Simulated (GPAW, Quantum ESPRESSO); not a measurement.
# B K ELNES/XANES of Be2B (Fm-3m) from DFT, part 4 of 4

Do two independent programs agree on the B K edge of Be2B (Fm-3m)? The same cell and functional are run with XSpectra and with GPAW.

Quantum ESPRESSO 7.5 and GPAW 26.7.0; core-hole supercells, plane-wave PAW LDA.

So far. Step 10 (The field without a hole (GPAW)): The mesh shows no gap, so the system is treated as a metal and the core electron is put at the Fermi level (neutral cell). Step 11 (Spectrum without a core hole, B atom 1 (GPAW)): Main maxima below 24 eV (height): 0.5 eV (1.14), 6.6 eV (0.74) and 14.6 eV (2.25). 

## (13) Spectrum with XCH, B atom 1 (GPAW)

Level of this step: X-ray absorption from dipole matrix elements to empty bands, plane-wave PAW LDA (GPAW).

The holes are 6.6 Å apart. The excited electron is kept in the cell, where it fills the lowest empty states and screens the hole. After the field has converged, empty bands are computed with the density fixed and the dipole matrix elements are summed.

Input file xas.py:

```python
import numpy as np
from ase import Atoms
from ase.parallel import parprint, paropen
from gpaw import GPAW, PW, FermiDirac, Mixer, MixerDif, setup_paths
from gpaw.test import gen
setup_paths.insert(0, '.')
gen('B', name='fch1s', xcname='LDA', corehole=(1, 0, 1), write_xml=True)
from gpaw.mpi import world
world.barrier()

atoms = Atoms('B8Be16',
    cell=[[0, 4.67, 4.67],
     [4.67, 0, 4.67],
     [4.67, 4.67, 0]],
    scaled_positions=[[0, 0, 0],
     [0, 0, 0.5],
     [0, 0.5, 0],
     [0.5, 0, 0],
     [0, 0.5, 0.5],
     [0.5, 0, 0.5],
     [0.5, 0.5, 0],
     [0.5, 0.5, 0.5],
     [0.375, 0.375, 0.375],
     [0.375, 0.375, 0.875],
     [0.375, 0.875, 0.375],
     [0.875, 0.375, 0.375],
     [0.375, 0.875, 0.875],
     [0.875, 0.375, 0.875],
     [0.875, 0.875, 0.375],
     [0.875, 0.875, 0.875],
     [0.125, 0.125, 0.125],
     [0.125, 0.125, 0.625],
     [0.125, 0.625, 0.125],
     [0.625, 0.125, 0.125],
     [0.125, 0.625, 0.625],
     [0.625, 0.125, 0.625],
     [0.625, 0.625, 0.125],
     [0.625, 0.625, 0.625]],
    pbc=True)
atoms.calc = calc = GPAW(legacy_gpaw=True, mode=PW(500, force_complex_dtype=True), xc='LDA', setups={0: 'fch1s'},
    kpts={'size': (5, 5, 5), 'gamma': True}, occupations=FermiDirac(0.1),
    charge=-1, mixer=Mixer(0.1, 5, 50), maxiter=150,
    convergence={'density': 0.0001, 'eigenstates': 1e-6}, txt='scf.txt')
energy = atoms.get_potential_energy() + calc.get_reference_energy()
ef = calc.get_fermi_level()
out = dict(energy=energy, fermi=ef, forces=atoms.get_forces().tolist())
parprint(f'all-electron energy {energy:.4f} eV, Fermi level {ef:.4f} eV')
ev = np.array([[calc.get_eigenvalues(k, s) for k in range(len(calc.get_ibz_k_points()))] for s in range(calc.get_number_of_spins())])
out['homo'], out['lumo'], out['counts'] = ev[ev < ef].max(), ev[ev > ef].min(), sorted(set((ev < ef).sum((0, 2)).tolist()))
out['filled'] = (ev[:, 0] < ef).sum(1).tolist()

from ase.units import Ha
from gpaw.xas import dipole_matrix_elements
nb = int(calc.get_number_of_electrons() / 2) + 124
top, nb = nb, nb + 8 + nb // 12
nscf = calc.fixed_density(kpts={'size': (6, 6, 6), 'gamma': True}, nbands=nb,
    convergence={'bands': top, 'eigenstates': 5e-3}, maxiter=60, txt='nscf.txt')
cell = atoms.cell.array
ops = [cell.T @ U.T @ np.linalg.inv(cell.T) for U in nscf.wfs.kd.symmetry.op_scc]
E = np.arange(-6, 34, 0.1)
fwhm = np.interp(E, [4, 25], [0.9, 3.5])
Y, X, zero, highest = 0, 0, 1e9, 1e9
for spin in range(nscf.get_number_of_spins()):
    wfs = nscf.wfs
    mine = wfs.bd.get_slice()  # this rank's bands
    A = dipole_matrix_elements(wfs.setups[0])
    eps = np.zeros((wfs.kd.nibzkpts, nb))
    d = np.zeros((3, A.shape[1], wfs.kd.nibzkpts, nb), complex)
    for kpt in wfs.kpt_u:
        if kpt.s == spin and 0 in kpt.P_ani:
            eps[kpt.k, mine] = kpt.eps_n * Ha
            d[:, :, kpt.k, mine] = (kpt.weight * wfs.nspins / 2) ** 0.5 * np.inner(A, kpt.P_ani[0])
    world.sum(eps)
    world.sum(d)
    T = np.einsum('amkn,bmkn->abkn', d, d.conj()).real
    T = sum(np.einsum('ai,ijkn,bj->abkn', R, T, R) for R in ops) / len(ops)
    empty = eps > ef
    zero, highest = min(zero, eps[empty].min()), min(highest, eps[:, top - 1].min())
    lines = [(eps, T, empty)] if spin == 0 else lines + [(eps, T, empty)]
for eps, T, empty in lines:
    f = np.einsum('aakn->akn', T).reshape(3, -1)
    x = eps.ravel() - zero
    w = np.interp(x, E, fwhm) / 2.35482
    g = np.exp(-0.5 * ((E[:, None] - x) / w) ** 2) / (w * (2 * np.pi) ** 0.5)
    Y = Y + (f * empty.ravel()) @ g.T
    X = X + (f * ~empty.ravel()) @ g.T
out.update(E=E.round(2).tolist(), xas=Y.tolist(), xes=X.tolist(), zero=zero, valid=highest - zero, nk=len(eps), nb=nb)
for i in range(0, len(E), 10):
    parprint(f'{E[i]:7.2f}', *(f'{v:10.3e}' for v in Y[:, i]))
import json
with paropen('out.json', 'w') as f:
    json.dump(out, f)
```

The run is started by

```
$ OMP_NUM_THREADS=1 mpirun -n 4 gpaw python xas.py
```

Numbers of over 12 decimals in the logs are rounded to 6 here.

What it wrote:

```text
Input parameters:
  charge: -1
  convergence: {density: 0.0001,
                eigenstates: 1e-06}
  kpts: {gamma: True,
         size: (5, 5, 5)}
  maxiter: 150
  mixer: {backend: pulay,
          beta: 0.1,
          method: separate,
          nmaxold: 5,
          weight: 50}
  mode: {ecut: 500.0,
         force_complex_dtype: True,
         name: pw}
  occupations: {fixmagmom: False,
                name: fermi-dirac,
                width: 0.1}
  setups: {0: fch1s}

Initialize ...

[... PAW data sets ...]

Reference energy: -11387.075503  # eV

Spin-paired calculation

[... convergence settings ...]
Symmetries present (total): 48
  [... symmetry matrices ...]

125 k-points: 5 x 5 x 5 Monkhorst-Pack grid
10 k-points in the irreducible part of the Brillouin zone
       k-points in crystal coordinates                weights
   0:     0.00000000    0.00000000    0.00000000          1/125
   1:     0.20000000    0.20000000    0.00000000          6/125
   2:     0.20000000    0.20000000    0.20000000          8/125
   3:     0.40000000    0.20000000   -0.20000000         24/125
   4:     0.40000000    0.20000000    0.20000000         12/125
   5:     0.40000000    0.40000000   -0.40000000         24/125
   6:     0.40000000    0.40000000   -0.20000000         12/125
   7:     0.40000000    0.40000000    0.00000000          6/125
   8:     0.40000000    0.40000000    0.20000000         24/125
   9:     0.40000000    0.40000000    0.40000000          8/125

Wave functions: Plane wave expansion
  Cutoff energy: 500.000 eV
  Number of coefficients (min, max): 5065, 5194
  Pulay-stress correction: 0.000000 eV/Ang^3 (de/decut=0.000000)
  Using FFTW library
  Wavefunction extrapolation:
    Improved wavefunction reuse through dual PAW basis

Occupation numbers: Fermi-Dirac:
  width: 0.1000  # eV

Eigensolver
   Davidson(niter=2)

Densities:
  Coarse grid: 35*35*35 grid
  Fine grid: 70*70*70 grid
  Total Charge: 0.000000

Density mixing:
  Method: separate
  Backend: pulay
  Linear mixing parameter: 0.1
  old densities: 5
  Width of damping distribution: 1.1
  Damping of long wavelength oscillations: 50

[... Hamiltonian set-up ...]
Number of atoms: 24
Number of atomic orbitals: 96
Number of bands in calculation: 39
Number of valence electrons: 57
Bands to converge: occupied

... initialized

Initializing position-dependent things.

Density initialized from atomic densities
Creating initial wave functions:
  39 bands from LCAO basis set

                                Be
                         Be
                          Be

                   Be    Be    Be
                  Be   Be
                     B
              B    Be    Be
            Be    Be   Be
                Be
        B           B
                  Be
           BeB
              B
       B

Atomic positions and initial magnetic moments

Positions:
   0 B      0.000000    0.000000    0.000000    ( 0.0000,  0.0000,  0.0000)
   1 B      2.335000    2.335000    0.000000    ( 0.0000,  0.0000,  0.0000)
   2 B      2.335000    0.000000    2.335000    ( 0.0000,  0.0000,  0.0000)
   3 B      0.000000    2.335000    2.335000    ( 0.0000,  0.0000,  0.0000)
   4 B      4.670000    2.335000    2.335000    ( 0.0000,  0.0000,  0.0000)
   5 B      2.335000    4.670000    2.335000    ( 0.0000,  0.0000,  0.0000)
   6 B      2.335000    2.335000    4.670000    ( 0.0000,  0.0000,  0.0000)
[...]
21 Be     3.502500    5.837500    3.502500    ( 0.0000,  0.0000,  0.0000)
  22 Be     3.502500    3.502500    5.837500    ( 0.0000,  0.0000,  0.0000)
  23 Be     5.837500    5.837500    5.837500    ( 0.0000,  0.0000,  0.0000)

Unit cell:
           periodic     x           y           z      points  spacing
  1. axis:    yes    0.000000    4.670000    4.670000    35     0.1541
  2. axis:    yes    4.670000    0.000000    4.670000    35     0.1541
  3. axis:    yes    4.670000    4.670000    0.000000    35     0.1541

  Lengths:   6.604377   6.604377   6.604377
  Angles:   60.000000  60.000000  60.000000

Effective grid spacing dv^(1/3) = 0.1681

iter:   1  -150.688870
iter:   2  -145.090741   -1.28  -0.78
iter:   3  -140.847509   -0.96  -0.87
iter:   4  -140.668795   -2.22  -1.13
iter:   5  -140.507895   -1.85  -1.24
iter:   6  -140.516322   -2.44  -1.56
iter:   7  -140.512834c  -3.80  -1.88
iter:   8  -140.536181c  -2.26  -1.93
iter:   9  -140.499781   -3.03  -1.93
iter:  10  -140.499579   -3.43  -2.50
iter:  11  -140.498593c  -4.52  -2.66
iter:  12  -140.498945c  -4.51  -2.98
iter:  13  -140.498521c  -4.55  -2.85
iter:  14  -140.498515c  -6.21c -3.52
iter:  15  -140.498496c  -6.24c -3.59
iter:  16  -140.498498c  -7.32c -3.90
iter:  17  -140.498502c  -7.35c -4.22c

Converged after 17 iterations.

Dipole moment: (0.000000, 0.000000, -0.000000) |e|*Ang

Energy contributions relative to reference atoms: (reference = -11387.075503)

Kinetic:        +75.868191
Potential:      -55.352804
External:        +0.000000
XC:            -160.040643
Entropy (-ST):   -0.204930
Local:           -0.870781
SIC:             +0.000000
--------------------------
Free energy:   -140.600967
Extrapolated:  -140.498502

Showing only first 2 kpts
 Kpt  Band  Eigenvalues  Occupancy
  0    26      6.09768    0.00634
  0    27      6.10191    0.00608
  0    28      6.10191    0.00608
  0    29      7.96911    0.00000

  1    26      5.59341    0.66004
  1    27      5.96819    0.02295
  1    28      5.97092    0.02234
[...]
Fermi level: 5.52260

No gap
No difference between direct/indirect transitions

Forces in eV/Ang:
  0 B     0.00000   -0.00000    0.00000
  1 B     0.00000    0.00000   -0.00000
  2 B     0.00000    0.00000   -0.00000
  3 B    -0.00000   -0.00000    0.00000
  4 B     0.00000   -0.00000   -0.00000
  5 B    -0.00000    0.00000    0.00000
  6 B     0.00000    0.00000    0.00000
[...]
21 Be    0.02974   -0.02974    0.02974
 22 Be    0.02974    0.02974   -0.02974
 23 Be   -0.02974   -0.02974   -0.02974
Scalar-relativistic atomic LDA calculation for B (Boron, Z=5)
Core hole in 1s state (1s occupation: 1.0)
300 radial gridpoints.
|------------------------------------------------|
|------------------------------------------------|
[... the atom generator's iteration count ...]

Energy contributions:
-------------------------
Kinetic:      +16.693400
XC:            -2.260601
Potential:    -31.255183
-------------------------
Total:        -16.822384

state      eigenvalue         ekin         rmax
-----------------------------------------------
1s^1.0 :    -8.526766    11.791826        0.204
2s^2.0 :    -0.864526     1.675176        1.279
2p^1.0 :    -0.653666     1.551222        1.105
-----------------------------------------------
(units: Bohr and Hartree)

Generating PAW setup
Kinetic energy of the core from tauc = 11.795725
Cutoffs:
rc(s)=1.200
rc(p)=1.200
rc(d)=1.200
rc(vbar)=1.080
rc(comp)=1.200
rc(nct)=1.200

Kinetic energy of the core states: 11.791826
Charge: 1.0
Core electrons: 1.0
Valence electrons: 3.0
Pseudo-core charge: 0.037612
Shape function alpha=6.944
Pseudo-electron charge 3.041132
state    eigenvalue         norm
--------------------------------
2s(2) :    -0.864526     1.030522
*s    :     0.135474
2p(1) :    -0.653666     0.942475
*p    :     0.346334
*d    :     0.000000
--------------------------------

Diagonalizing with gridspacing h=0.050

state   all-electron     PAW
-------------------------------
2s:      -0.864526    -0.865247
2p:      -0.653666    -0.654690
*d:                   -0.075592
*f:                   -0.015154
-------------------------------
all-electron energy -11527.5740 eV, Fermi level 5.5226 eV
[...]
31.00  2.142e-04  2.142e-04  2.142e-04
  32.00  2.740e-04  2.740e-04  2.740e-04
  33.00  3.043e-04  3.043e-04  3.043e-04
```

The B K spectrum, B atom 1, excited-electron core hole (neutral cell) (energy from the lowest empty level; intensity scaled to a mean of 1 over the first 20 eV):

| E (eV) | intensity |
| --- | --- |
| -2.0 | 0.00 |
| -1.0 | 0.01 |
| 0.0 | 0.50 |
| 1.0 | 0.60 |
| 2.0 | 0.29 |
| 3.0 | 0.02 |
| 4.0 | 0.13 |
| 5.0 | 0.75 |
| 6.0 | 1.37 |
| 7.0 | 1.09 |
| 8.0 | 1.34 |
| 9.0 | 1.40 |
| 10.0 | 1.95 |
| 11.0 | 2.00 |
| 12.0 | 2.05 |
| 13.0 | 1.78 |
| 14.0 | 1.36 |
| 15.0 | 1.00 |
| 16.0 | 0.73 |
| 17.0 | 0.59 |
| 18.0 | 0.48 |
| 19.0 | 0.46 |
| 20.0 | 0.43 |
| 21.0 | 0.34 |
| 22.0 | 0.35 |
| 23.0 | 0.46 |
| 24.0 | 0.56 |
| 25.0 | 0.59 |
| 26.0 | 0.54 |
| 27.0 | 0.45 |
| 28.0 | 0.36 |
| 29.0 | 0.31 |

Main maxima below 24 eV (height): 0.5 eV (0.72), 6.1 eV (1.38) and 12.0 eV (2.05). 

The total-energy difference is 189.02 eV. With the free-atom term of -5.56 eV for this edge, the photon energy is 183.46 eV.

## (14) The two programs side by side

The line shapes differ (Lorentzian half width 0.4 eV up to 4 eV, rising linearly to 1.75 eV at 25 eV (not a setting of the program: the run's 0.4 eV curve was folded afterwards with a further Lorentzian above 4 eV), against Gaussian full width 0.9 eV up to 4 eV, rising linearly to 3.5 eV at 25 eV), so both get a further Gaussian of 1.5 eV full width before they are compared; the Lorentzian tails remain.

| E (eV) | XSpectra | GPAW |
| --- | --- | --- |
| -2.00 | 0.07 | 0.00 |
| -1.25 | 0.12 | 0.05 |
| -0.50 | 0.26 | 0.23 |
| 0.25 | 0.44 | 0.49 |
| 1.00 | 0.50 | 0.54 |
| 1.75 | 0.41 | 0.36 |
| 2.50 | 0.29 | 0.16 |
| 3.25 | 0.27 | 0.09 |
| 4.00 | 0.41 | 0.23 |
| 4.75 | 0.69 | 0.59 |
| 5.50 | 1.00 | 1.02 |
| 6.25 | 1.18 | 1.22 |
| 7.00 | 1.23 | 1.21 |
| 7.75 | 1.30 | 1.26 |
| 8.50 | 1.40 | 1.37 |
| 9.25 | 1.55 | 1.59 |
| 10.00 | 1.72 | 1.85 |
| 10.75 | 1.79 | 1.98 |
| 11.50 | 1.80 | 2.01 |
| 12.25 | 1.75 | 1.95 |
| 13.00 | 1.59 | 1.75 |
| 13.75 | 1.38 | 1.47 |
| 14.50 | 1.18 | 1.19 |
| 15.25 | 0.99 | 0.95 |
| 16.00 | 0.84 | 0.76 |
| 16.75 | 0.73 | 0.63 |
| 17.50 | 0.64 | 0.54 |
| 18.25 | 0.57 | 0.48 |
| 19.00 | 0.55 | 0.46 |
| 19.75 | 0.52 | 0.43 |
| 20.50 | 0.47 | 0.39 |
| 21.25 | 0.44 | 0.35 |
| 22.00 | 0.45 | 0.37 |
| 22.75 | 0.49 | 0.43 |
| 23.50 | 0.53 | 0.51 |
| 24.25 | 0.55 | 0.56 |
| 25.00 | 0.54 | 0.57 |
| 25.75 | 0.52 | 0.54 |
| 26.50 | 0.49 | 0.49 |
| 27.25 | 0.46 | 0.43 |
| 28.00 | 0.43 | 0.37 |
| 28.75 | 0.41 | 0.33 |
| 29.50 | 0.42 | 0.32 |

|  | XSpectra | GPAW |
| --- | --- | --- |
| k mesh of the spectrum | 6×6×6 | 6×6×6 |
| cutoff (eV) | 776 | 500 |
| highest intensity below 16 eV after the common broadening, eV (height) | 11.2 (1.80) | 11.4 (2.01) |
| zero, corrected photon energy (eV) | 183.4 | 183.5 |
| core time, hole field and spectrum | 27 min | – |

## (15) With and without the hole

XSpectra's curves. Both curves are counted from their own zero, so only the shift of weight within the empty states shows.

| E (eV) | no hole | XCH |
| --- | --- | --- |
| -2.0 | 0.05 | 0.04 |
| -1.0 | 0.11 | 0.08 |
| 0.0 | 0.58 | 0.39 |
| 1.0 | 0.75 | 0.50 |
| 2.0 | 0.44 | 0.32 |
| 3.0 | 0.16 | 0.15 |
| 4.0 | 0.14 | 0.25 |
| 5.0 | 0.33 | 0.69 |
| 6.0 | 0.55 | 1.25 |
| 7.0 | 0.67 | 1.00 |
| 8.0 | 0.62 | 1.39 |
| 9.0 | 0.83 | 1.24 |
| 10.0 | 1.02 | 1.96 |
| 11.0 | 1.23 | 1.88 |
| 12.0 | 1.38 | 2.23 |
| 13.0 | 1.49 | 1.65 |
| 14.0 | 2.21 | 1.40 |
| 15.0 | 2.27 | 1.15 |
| 16.0 | 1.77 | 0.64 |
| 17.0 | 1.31 | 0.89 |
| 18.0 | 0.81 | 0.32 |
| 19.0 | 0.73 | 0.58 |
| 20.0 | 1.19 | 0.55 |
| 21.0 | 0.40 | 0.24 |
| 22.0 | 0.38 | 0.32 |
| 23.0 | 0.52 | 0.54 |
| 24.0 | 0.82 | 0.73 |
| 25.0 | 0.93 | 0.63 |
| 26.0 | 0.93 | 0.59 |
| 27.0 | 0.66 | 0.52 |
| 28.0 | 0.51 | 0.33 |
| 29.0 | 0.40 | 0.29 |
| 30.0 | 0.36 | 0.34 |
| 31.0 | 0.43 | 0.45 |
| 32.0 | 0.65 | 0.72 |

With each curve scaled to its own mean, the area from −2 to 6 eV with the hole is 3.0 against 2.8, and the centre of weight from −1 to 20 eV moves by -1.3 eV; the shape changes all the same, by 51 % r.m.s.

## (16) Results

| Item | Value |
| --- | --- |
| absorber and edge | B K, atom 1 of the ground-state input (counted from 1) |
| surroundings | 8 Be at 2.02 Å (cubic, site symmetry m-3m) |
| highest intensity below 16 eV (XSpectra, narrow line) | 12.2 eV above the zero, height 2.28 |
| photon energy of the zero, with the added terms | 183.4 eV (raw 189.0 eV; LDA puts this hole about 2 eV below PBE, itself good to a few eV) |

The two programs agree closely: 10 % r.m.s. remains over the first 14 eV after a relative shift of 0.2 eV, and their photon-energy zeros differ by 0.0 eV. In XSpectra the B K edge of atom 1, with 8 Be at 2.02 Å (cubic, site symmetry m-3m), has its highest intensity of the first 16 eV at 12.2 eV above the zero, near 196 eV in photon energy (LDA puts this hole about 2 eV below PBE, itself good to a few eV), 2.3 times the mean level of the first 20 eV (Lorentzian half width 0.4 eV). In XSpectra: With each curve scaled to its own mean, the area from −2 to 6 eV with the hole is 3.0 against 2.8, and the centre of weight from −1 to 20 eV moves by -1.3 eV; the shape changes all the same, by 51 % r.m.s. In GPAW: With each curve scaled to its own mean, the area from −2 to 6 eV with the hole is 2.9 against 2.9, and the centre of weight from −1 to 20 eV moves by -1.3 eV; the shape changes all the same, by 51 % r.m.s. 3 further runs of this session are left out of this account as redundant. The structure is a published determination, not relaxed.

[Banner, clock and machine lines of the logs are left out without a mark of their own.]

[Logs are printed without paths, hosts, clocks, repeated set-up lines and the standing remarks that a program may print on its own settings, such as how far it seeks lower states.]

[Hosts, paths, dates, database ids (printed as entryN), source tags and the programs' standing remarks are cut or masked in the printed files.]

[Lists of maxima count a maximum above −3 eV only where it reaches 4 % of the highest in the window and stands out from its surroundings by 2 % of it (1.5 % where it reaches 55 %); shoulders and weaker maxima are passed over, and of the rest the first, up to two pre-edge ones and the few strongest are named.]
